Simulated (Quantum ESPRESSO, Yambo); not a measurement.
# Excitons of GeS (Pnma): kernels and approximations, part 3 of 4

Aim: follow the lowest exciton of GeS (Pnma) as the mesh is refined.

Quantum ESPRESSO 7.5 and Yambo 5.3.0; PBE and many-body steps on it, plane waves. Known limits of the many-body steps: not at the basis limit; no spin-orbit coupling; coarse k mesh; bindings not settled in the k mesh.

So far. Step 8 (Triplet (no exchange term)): The lowest triplet lies at 1.437 eV; without spin-orbit coupling triplets are dark, so no spectrum is read. Step 9 (Empty states on the mesh, 2×4×4 mesh, 94 bands): On this mesh the gap is 1.130 eV.

### Step 11. k mesh (2×4×4)

This step: Bethe-Salpeter equation on PBE with a scissors shift, plane waves, norm-conserving pseudopotentials.

bse6.in reads:

```
optics
bss
bse
em1s
dipoles
rim_cut
RandQpts= 1000000
RandGvec= 1 RL
Chimod= "HARTREE"
BSKmod= "SEX"
BSEmod= "resonant"
BSSmod= "d"
BSENGexx= 20 Ry
BSENGBlk= 4 Ry
% BSEQptR
 1 | 1 |
%
% BSEBands
 53 | 60 |
%
% BEnRange
 0 | 4 | eV
%
% BDmRange
 0.1 | 0.1 | eV
%
BEnSteps= 81
% BLongDir
 1 | 0 | 0 |
%
% BndsRnXs
 37 | 94 |
%
NGsBlkXs= 4 Ry
% LongDrXs
 1 | 1 | 1 |
%
% KfnQP_E
 0.481 | 1.0 | 1.0 |
%
WRbsWF
FFTGvecs= 52 Ry
```

On the command line:

```sh
$ OMP_NUM_THREADS=2 mpirun -n 4 yambo -F bse6.in -J bse6 -C bse6 > bse6.log
```

The program printed:

```text
 Yambo, version 5.3.0

 [02] CORE Variables Setup
 =========================

  [... cell, symmetries and grids as in the set-up ...]

  [02.05] Energies & Occupations
  ==============================

  [X] === General ===
  [X] Electronic Temperature                        :  0.000000  0.000000 [eV K]
  [X] Bosonic    Temperature                        :  0.000000  0.000000 [eV K]
  [X] Finite Temperature mode                       : no
  [X] El. density                                   :  0.68176E+24 [cm-3]
  [X] Fermi Level                                   :  8.538630 [eV]

  [X] === Gaps and Widths ===
  [X] Conduction Band Min                           :  1.130357 [eV]
  [X] Valence Band Max                              :  0.000000 [eV]
  [X] Filled Bands                                  :   56
  [X] Empty Bands                                   :   57   94
  [X] Direct Gap                                    :  1.130357 [eV]
  [X] Direct Gap localized at k                     :  1
  [X] Indirect Gap                                  :  1.130357 [eV]
  [X] Indirect Gap between kpts                     :  1  1
  [X] Last valence band width                       :  1.512227 [eV]
  [X] 1st conduction band width                     :  2.026474 [eV]

 [03] Transferred momenta grid and indexing
 ==========================================

 [BZ sampling] Q-grid is User defined and/or read from the database

 IBZ Q-points                                      :  20
 BZ  Q-points                                      :   32

 K/Q-points units:
 rlu = crystal or reduced units; cc = cartesian coordinates; iku = interal k-units

 Q [ 1]         [rlu]:  0.000000  0.000000  0.000000
 Q [ 2]         [rlu]:  0.000000  0.000000  0.250000
[...]
X matrix size                                    :  153
  X band range                                     :   37   94
  X e/h energy range                               : -1.000000 -1.000000 [eV]
  X Time ordering                                  : T
  X Hxc Kernel                                     : HARTREE
  X Drude frequency                                :  0.000000  0.000000
  X poles                                          :  100.0000 [o/o]
  RL vectors in the sum                            :   7041
  [r,Vnl] included                                 : yes
  Field direction                                  :  0.577350E-5  0.577350E-5  0.577350E-5
  BZ energy Double Grid                            : no
  BZ energy DbGd points                            : 0
  BZ Q point size factor                           : -1.000000
  X Optical Averaged directions                    : none

 [08] Bethe Salpeter Equation driver
 ===================================

  [08.01] Bethe Salpeter Equation @q1
  ===================================

   [08.01.01] Transition pre-analysis @q1
   ======================================

   [08.01.02] Transition Groups build-up @q1
   =========================================

   [BSK] Transition groups (total):   40
   [BSK] Size (resonant):   512
   [BSK]         (total):   512
   [BSK] N. of matrices :  1

   [08.01.03] Loading Dipoles @q1
   ==============================

   [08.01.04] Independent Particles properties @q1
   ===============================================

   ==========================================================

   [BSE] Exchange components :  1679
   [BSE] Correlation components :   153   619

    [08.01.05.01] Screened interaction header I/O
    =============================================

    [08.01.05.02] Main kernel loop
    ==============================

    [08.01.05.03] Wave-Function Phases
    ==================================

    [BSE] WF phases found       :  82.50000 [o/o]

   [08.01.06] BSE solver(s) @q1
   ============================

   [08.01.07] Diago Solver @q1
   ===========================

 [11] Game Over & Game summary
```

This step gave:

- transitions in the window: 512
- direct gap of the transition levels: 1.611 eV
- lowest state: 1.465 eV
- first strong exciton (over a fiftieth of the strongest listed): 1.946 eV
- binding of the lowest state below the direct gap: 0.1465 eV
- Coulomb term of one mesh cell: 0.1802 eV

The binding is 0.81 times the screened Coulomb term of one mesh cell (0.18 eV), so it is not shown settled.

The lowest state lies at 1.465 eV, 0.147 eV under the direct gap.

### Step 12. Triplet (no exchange term)

bse7.in, as its differences from bse6.in of step 11:

```diff
@@ -12,3 +12,3 @@
 BSSmod= "d"
-BSENGexx= 20 Ry
+BSENGexx= 1 RL
 BSENGBlk= 4 Ry
```

On the command line:

```sh
$ OMP_NUM_THREADS=2 mpirun -n 4 yambo -F bse7.in -J bse7,bse6_W -C bse7 > bse7.log
```

The program printed:

```text
 Yambo, version 5.3.0

 [02] CORE Variables Setup
 =========================

  [... cell, symmetries and grids as in the set-up ...]

  [02.05] Energies & Occupations
  ==============================

  [X] === General ===
  [X] Electronic Temperature                        :  0.000000  0.000000 [eV K]
  [X] Bosonic    Temperature                        :  0.000000  0.000000 [eV K]
  [X] Finite Temperature mode                       : no
  [X] El. density                                   :  0.68176E+24 [cm-3]
[...]
[06] Dipoles
 ============

  [06.01] Setup: observables and procedures
  =========================================

  [WARNING] [r,Vnl^pseudo] included in position and velocity dipoles.

  [WARNING] In case H contains other non local terms, these are neglected

 [07] Static Dielectric Matrix
 =============================

    [08.01.05.02] Main kernel loop
    ==============================

    [08.01.05.03] Wave-Function Phases
    ==================================

    [BSE] WF phases found       :  82.50000 [o/o]

   [08.01.06] BSE solver(s) @q1
   ============================

   [08.01.07] Diago Solver @q1
   ===========================

 [11] Game Over & Game summary
```

The lowest triplet lies at 1.450 eV; without spin-orbit coupling triplets are dark, so no spectrum is read.

### Step 13. Empty states on the mesh, 2×6×6 mesh, 94 bands

This step: Quantum ESPRESSO 7.5; DFT, PBE, plane waves, norm-conserving pseudopotentials.

pw.in reads:

```
&control
  calculation = 'nscf'
  prefix = 'x'
  outdir = 'o'
  pseudo_dir = 'pseudo'
/
&system
  ibrav = 0
  nat = 8
  ntyp = 2
  ecutwfc = 116.0
  nbnd = 94
  force_symmorphic = .true.
/
&electrons
  conv_thr = 1e-9
  electron_maxstep = 80
  diago_full_acc = .true.
  diago_thr_init = 5e-6
/
ATOMIC_SPECIES
  Ge 72.63 Ge.upf
  S 32.06 S.upf
CELL_PARAMETERS angstrom
  10.4810000000 0.0000000000 0.0000000000
  0.0000000000 3.6460000000 0.0000000000
  0.0000000000 0.0000000000 4.2990000000
ATOMIC_POSITIONS crystal
  Ge 0.1221000000 0.2500000000 0.1277000000
  Ge 0.3779000000 0.7500000000 0.6277000000
  Ge 0.6221000000 0.2500000000 0.3723000000
  Ge 0.8779000000 0.7500000000 0.8723000000
  S 0.8495000000 0.2500000000 0.5023000000
  S 0.6505000000 0.7500000000 0.0023000000
  S 0.3495000000 0.2500000000 0.9977000000
  S 0.1505000000 0.7500000000 0.4977000000
K_POINTS automatic
  2 6 6 0 0 0
```

On the command line:

```sh
$ OMP_NUM_THREADS=1 mpirun -n 8 pw.x -nk 4 -in pw.in > pw.out
```

The program printed:

```text
[banner, memory and clock lines left out]
Program PWSCF v.7.5 starts

     Atomic positions and unit cell read from directory:
     o/x.save/

     Message from routine setup:
     using ibrav=0 with symmetry is DISCOURAGED, use correct ibrav instead

     bravais-lattice index     =            0
     lattice parameter (alat)  =      19.8062  a.u.
     unit-cell volume          =    1108.6218 (a.u.)^3
     number of atoms/cell      =            8
     number of atomic types    =            2
     number of electrons       =       112.00
[...]
k = 0.0000 0.0000 0.8127 ( 23366 PWs)   bands (ev):

  -154.9971-154.9971-154.9969-154.9969-102.1517-102.1517-102.1516-102.1516
  -102.1433-102.1433-102.1433-102.1432-102.0977-102.0976-102.0976-102.0976
[...]
17.1063  17.2668  18.3516  18.6900  19.0135  19.1842  20.0210  20.2842
    20.3585  20.9604  21.2313  21.5722  21.7480  21.8195  22.6007  22.6263
    22.7044  22.7698  22.9665  23.1989  23.9530  23.9826

          k = 0.0000 0.0000-1.2190 ( 23404 PWs)   bands (ev):

     [... further k-points ...]

     highest occupied, lowest unoccupied level (ev):     8.5386    9.6690

     XML data file, pseudopotentials, collected wavefunctions
```

Run time: 80 s. Hardware: 8 MPI ranks; peak memory 1.5 GiB; 11 min of CPU time.

This step gave:

- gap: 1.130 eV
- k of the valence top: 0, 0, 0
- k of the conduction bottom: 0, 0, 0
- least direct gap: 1.130 eV
- k points computed: 40
- lowest point of the top converged band, above the valence top: 15.26 eV

On this mesh the gap is 1.130 eV.

### Step 14. Conversion and set-up

This step: Yambo 5.3.0; conversion and set-up on PBE, plane waves, norm-conserving pseudopotentials.

On the command line:

```sh
$ (cd o/x.save; p2y > p2y.log; mv SAVE ../..); yambo > setup.log
```

The program printed:

```text
 Yambo, version 5.3.0

 [02] CORE Variables Setup
 =========================

  [02.01] Unit cells
  ==================

  Cell kind             :  Unknown
  Atoms in the cell     :  Ge  S
  number of Ge atoms    :   4
  number of S  atoms    :   4

  List of atomic masses
  Mass of Ge    :  72.63000
  Mass of S     :  32.06000

  List of atomic coordinates    : [cc]
  Ge1       :  2.418339  1.722485  1.037426  order 1
  Ge2       :  7.484770  5.167456  5.099392  order 2
  Ge3       :  12.32145   1.72249   3.02454  order 3
  Ge4       :  17.38788   5.16746   7.08651  order 4
[...]
K/Q-points units:
 rlu = crystal or reduced units; cc = cartesian coordinates; iku = interal k-units

 Q [ 1]         [rlu]:  0.000000  0.000000  0.000000
 Q [ 2]         [rlu]:  0.000000  0.000000  0.166667
 Q [ 3]         [rlu]:  0.000000  0.000000  0.333333
[...]
Q [ 8]         [rlu]:  0.000000  0.166667 -0.500000
 Q [ 9]         [rlu]:  0.000000  0.333333  0.000000
 Q [10]         [rlu]:  0.000000  0.333333  0.166667
     [... 28 further rows ...]
 Q [39]         [rlu]:  0.500000  0.333333 -0.166667
 Q [40]         [rlu]:  0.500000  0.333333 -0.333333

  [03.01] X indexes
  =================

   [03.01.01] Sigma indexes
   ========================

 [06] Game Over & Game summary
```

### Step 15. k mesh (2×6×6)

This step: Bethe-Salpeter equation on PBE with a scissors shift, plane waves, norm-conserving pseudopotentials.

bse9.in, as its differences from bse7.in of step 12:

```diff
@@ -12,3 +12,3 @@
 BSSmod= "d"
-BSENGexx= 1 RL
+BSENGexx= 20 Ry
 BSENGBlk= 4 Ry
```

On the command line:

```sh
$ OMP_NUM_THREADS=2 mpirun -n 4 yambo -F bse9.in -J bse9 -C bse9 > bse9.log
```

The program printed:

```text
 Yambo, version 5.3.0

 [02] CORE Variables Setup
 =========================

  [... cell, symmetries and grids as in the set-up ...]

  [02.05] Energies & Occupations
  ==============================

  [X] === General ===
  [X] Electronic Temperature                        :  0.000000  0.000000 [eV K]
  [X] Bosonic    Temperature                        :  0.000000  0.000000 [eV K]
  [X] Finite Temperature mode                       : no
  [X] El. density                                   :  0.68176E+24 [cm-3]
[...]
[08.01.04] Independent Particles properties @q1
   ===============================================

   ==========================================================

   [BSE] Exchange components :  1679
   [BSE] Correlation components :   153   619

    [08.01.05.01] Screened interaction header I/O
    =============================================

    [08.01.05.02] Main kernel loop
    ==============================

    [08.01.05.03] Wave-Function Phases
    ==================================

    [BSE] WF phases found       :  91.25000 [o/o]

   [08.01.06] BSE solver(s) @q1
   ============================

   [08.01.07] Diago Solver @q1
   ===========================

 [11] Game Over & Game summary
```

This step gave:

```yaml
transitions_in_the_window: 1152
direct_gap_of_the_transition_levels: 1.611 eV
lowest_state: 1.497 eV
first_strong_exciton_over_a_fiftieth_of_the_strongest_listed: 2.042 eV
binding_of_the_lowest_state_below_the_direct_gap: 0.1141 eV
coulomb_term_of_one_mesh_cell: 0.1320 eV
```

The binding is 0.86 times the screened Coulomb term of one mesh cell (0.13 eV), so it is not shown settled.

The lowest state lies at 1.497 eV, 0.114 eV under the direct gap.

### Step 16. Triplet (no exchange term)

bse10.in, as its differences from bse9.in of step 15:

```diff
@@ -12,3 +12,3 @@
 BSSmod= "d"
-BSENGexx= 20 Ry
+BSENGexx= 1 RL
 BSENGBlk= 4 Ry
```

On the command line:

```sh
$ OMP_NUM_THREADS=2 mpirun -n 4 yambo -F bse10.in -J bse10,bse9_W -C bse10 > bse10.log
```

The program printed:

```text
 Yambo, version 5.3.0

 [02] CORE Variables Setup
 =========================

  [... cell, symmetries and grids as in the set-up ...]

  [02.05] Energies & Occupations
  ==============================

  [X] === General ===
  [X] Electronic Temperature                        :  0.000000  0.000000 [eV K]
  [X] Bosonic    Temperature                        :  0.000000  0.000000 [eV K]
  [X] Finite Temperature mode                       : no
  [X] El. density                                   :  0.68176E+24 [cm-3]
[...]
[06] Dipoles
 ============

  [06.01] Setup: observables and procedures
  =========================================

  [WARNING] [r,Vnl^pseudo] included in position and velocity dipoles.

  [WARNING] In case H contains other non local terms, these are neglected

 [07] Static Dielectric Matrix
 =============================

    [08.01.05.02] Main kernel loop
    ==============================

    [08.01.05.03] Wave-Function Phases
    ==================================

    [BSE] WF phases found       :  91.25000 [o/o]

   [08.01.06] BSE solver(s) @q1
   ============================

   [08.01.07] Diago Solver @q1
   ===========================

 [11] Game Over & Game summary
```

The lowest triplet lies at 1.487 eV; without spin-orbit coupling triplets are dark, so no spectrum is read.

### Step 17. Empty states on the mesh, 4×8×6 mesh, 94 bands

This step: Quantum ESPRESSO 7.5; DFT, PBE, plane waves, norm-conserving pseudopotentials.

Edit pw.in of step 13 so:

```diff
@@ -37,2 +37,2 @@
 K_POINTS automatic
-  2 6 6 0 0 0
+  4 8 6 0 0 0
```

On the command line:

```sh
$ OMP_NUM_THREADS=1 mpirun -n 8 pw.x -nk 4 -in pw.in > pw.out
```

The program printed:

```text
[banner, memory and clock lines left out]
Program PWSCF v.7.5 starts

     Atomic positions and unit cell read from directory:
     o/x.save/

     Message from routine setup:
     using ibrav=0 with symmetry is DISCOURAGED, use correct ibrav instead

     bravais-lattice index     =            0
     lattice parameter (alat)  =      19.8062  a.u.
     unit-cell volume          =    1108.6218 (a.u.)^3
     number of atoms/cell      =            8
     number of atomic types    =            2
     number of electrons       =       112.00
[...]
8        S      tau(   8) = (   0.1505000   0.2609007   0.2041420  )

     number of k points=   100

     Number of k-points >= 100: set verbosity='high' to print them.

     Dense  grid:   187171 G-vectors     FFT dimensions: ( 135,  48,  60)

     The potential is recalculated from file :
     o/x.save/charge-density

     Starting wfcs are   68 randomized atomic wfcs +   26 random wfcs

     Band Structure Calculation

     End of band structure calculation

     Number of k-points >= 100: set verbosity='high' to print the bands.

     highest occupied, lowest unoccupied level (ev):     8.5386    9.6690

     XML data file, pseudopotentials, collected wavefunctions
```

The job ended after 3.3 min (8 MPI ranks; peak memory 1.5 GiB; 26 min of CPU time).

Numbers from this step:

```
gap                                                           : 1.130 eV
k of the valence top                                          : 0, 0, 0
k of the conduction bottom                                    : 0, 0, 0
least direct gap                                              : 1.130 eV
k points computed                                             : 100
lowest point of the top converged band, above the valence top : 15.26 eV
```

On this mesh the gap is 1.130 eV.

### Step 18. Conversion and set-up

This step: Yambo 5.3.0; conversion and set-up on PBE, plane waves, norm-conserving pseudopotentials.

On the command line:

```sh
$ (cd o/x.save; p2y > p2y.log; mv SAVE ../..); yambo > setup.log
```

The program printed:

```text
 Yambo, version 5.3.0

 [02] CORE Variables Setup
 =========================

  [02.01] Unit cells
  ==================

  Cell kind             :  Unknown
  Atoms in the cell     :  Ge  S
  number of Ge atoms    :   4
  number of S  atoms    :   4

  List of atomic masses
  Mass of Ge    :  72.63000
  Mass of S     :  32.06000

  List of atomic coordinates    : [cc]
  Ge1       :  2.418339  1.722485  1.037426  order 1
  Ge2       :  7.484770  5.167456  5.099392  order 2
  Ge3       :  12.32145   1.72249   3.02454  order 3
  Ge4       :  17.38788   5.16746   7.08651  order 4
[...]
BZ  Q-points                                      :  192

 K/Q-points units:
 rlu = crystal or reduced units; cc = cartesian coordinates; iku = interal k-units

 Q [  1]        [rlu]:  0.000000  0.000000  0.000000
 Q [  2]        [rlu]:  0.000000  0.000000  0.166667
 Q [  3]        [rlu]:  0.000000  0.000000  0.333333
[...]
[... 38 further rows ...]
 Q [ 49]        [rlu]: -0.500000  0.250000  0.000000
 Q [ 50]        [rlu]: -0.500000  0.250000  0.166667

 Remaining 50 points informations can be written running with -fatlog

  [03.01] X indexes
  =================

   [03.01.01] Sigma indexes
   ========================

 [06] Game Over & Game summary
```

(Part 3 of 4 ends here.)

[Paths, hosts, dates, memory and timing lines, banners, echoed tables and standing remarks are left out of the program output.]

[Logs are printed without paths, hosts, clocks, repeated set-up lines and the standing remarks that a program may print on its own settings, such as how far it seeks lower states.]

[Runs of the session that timed out or met a known fault of the program may be left out.]

[Hosts, paths, dates, database ids (printed as entryN), source tags and the programs' standing remarks are cut or masked in the printed files.]
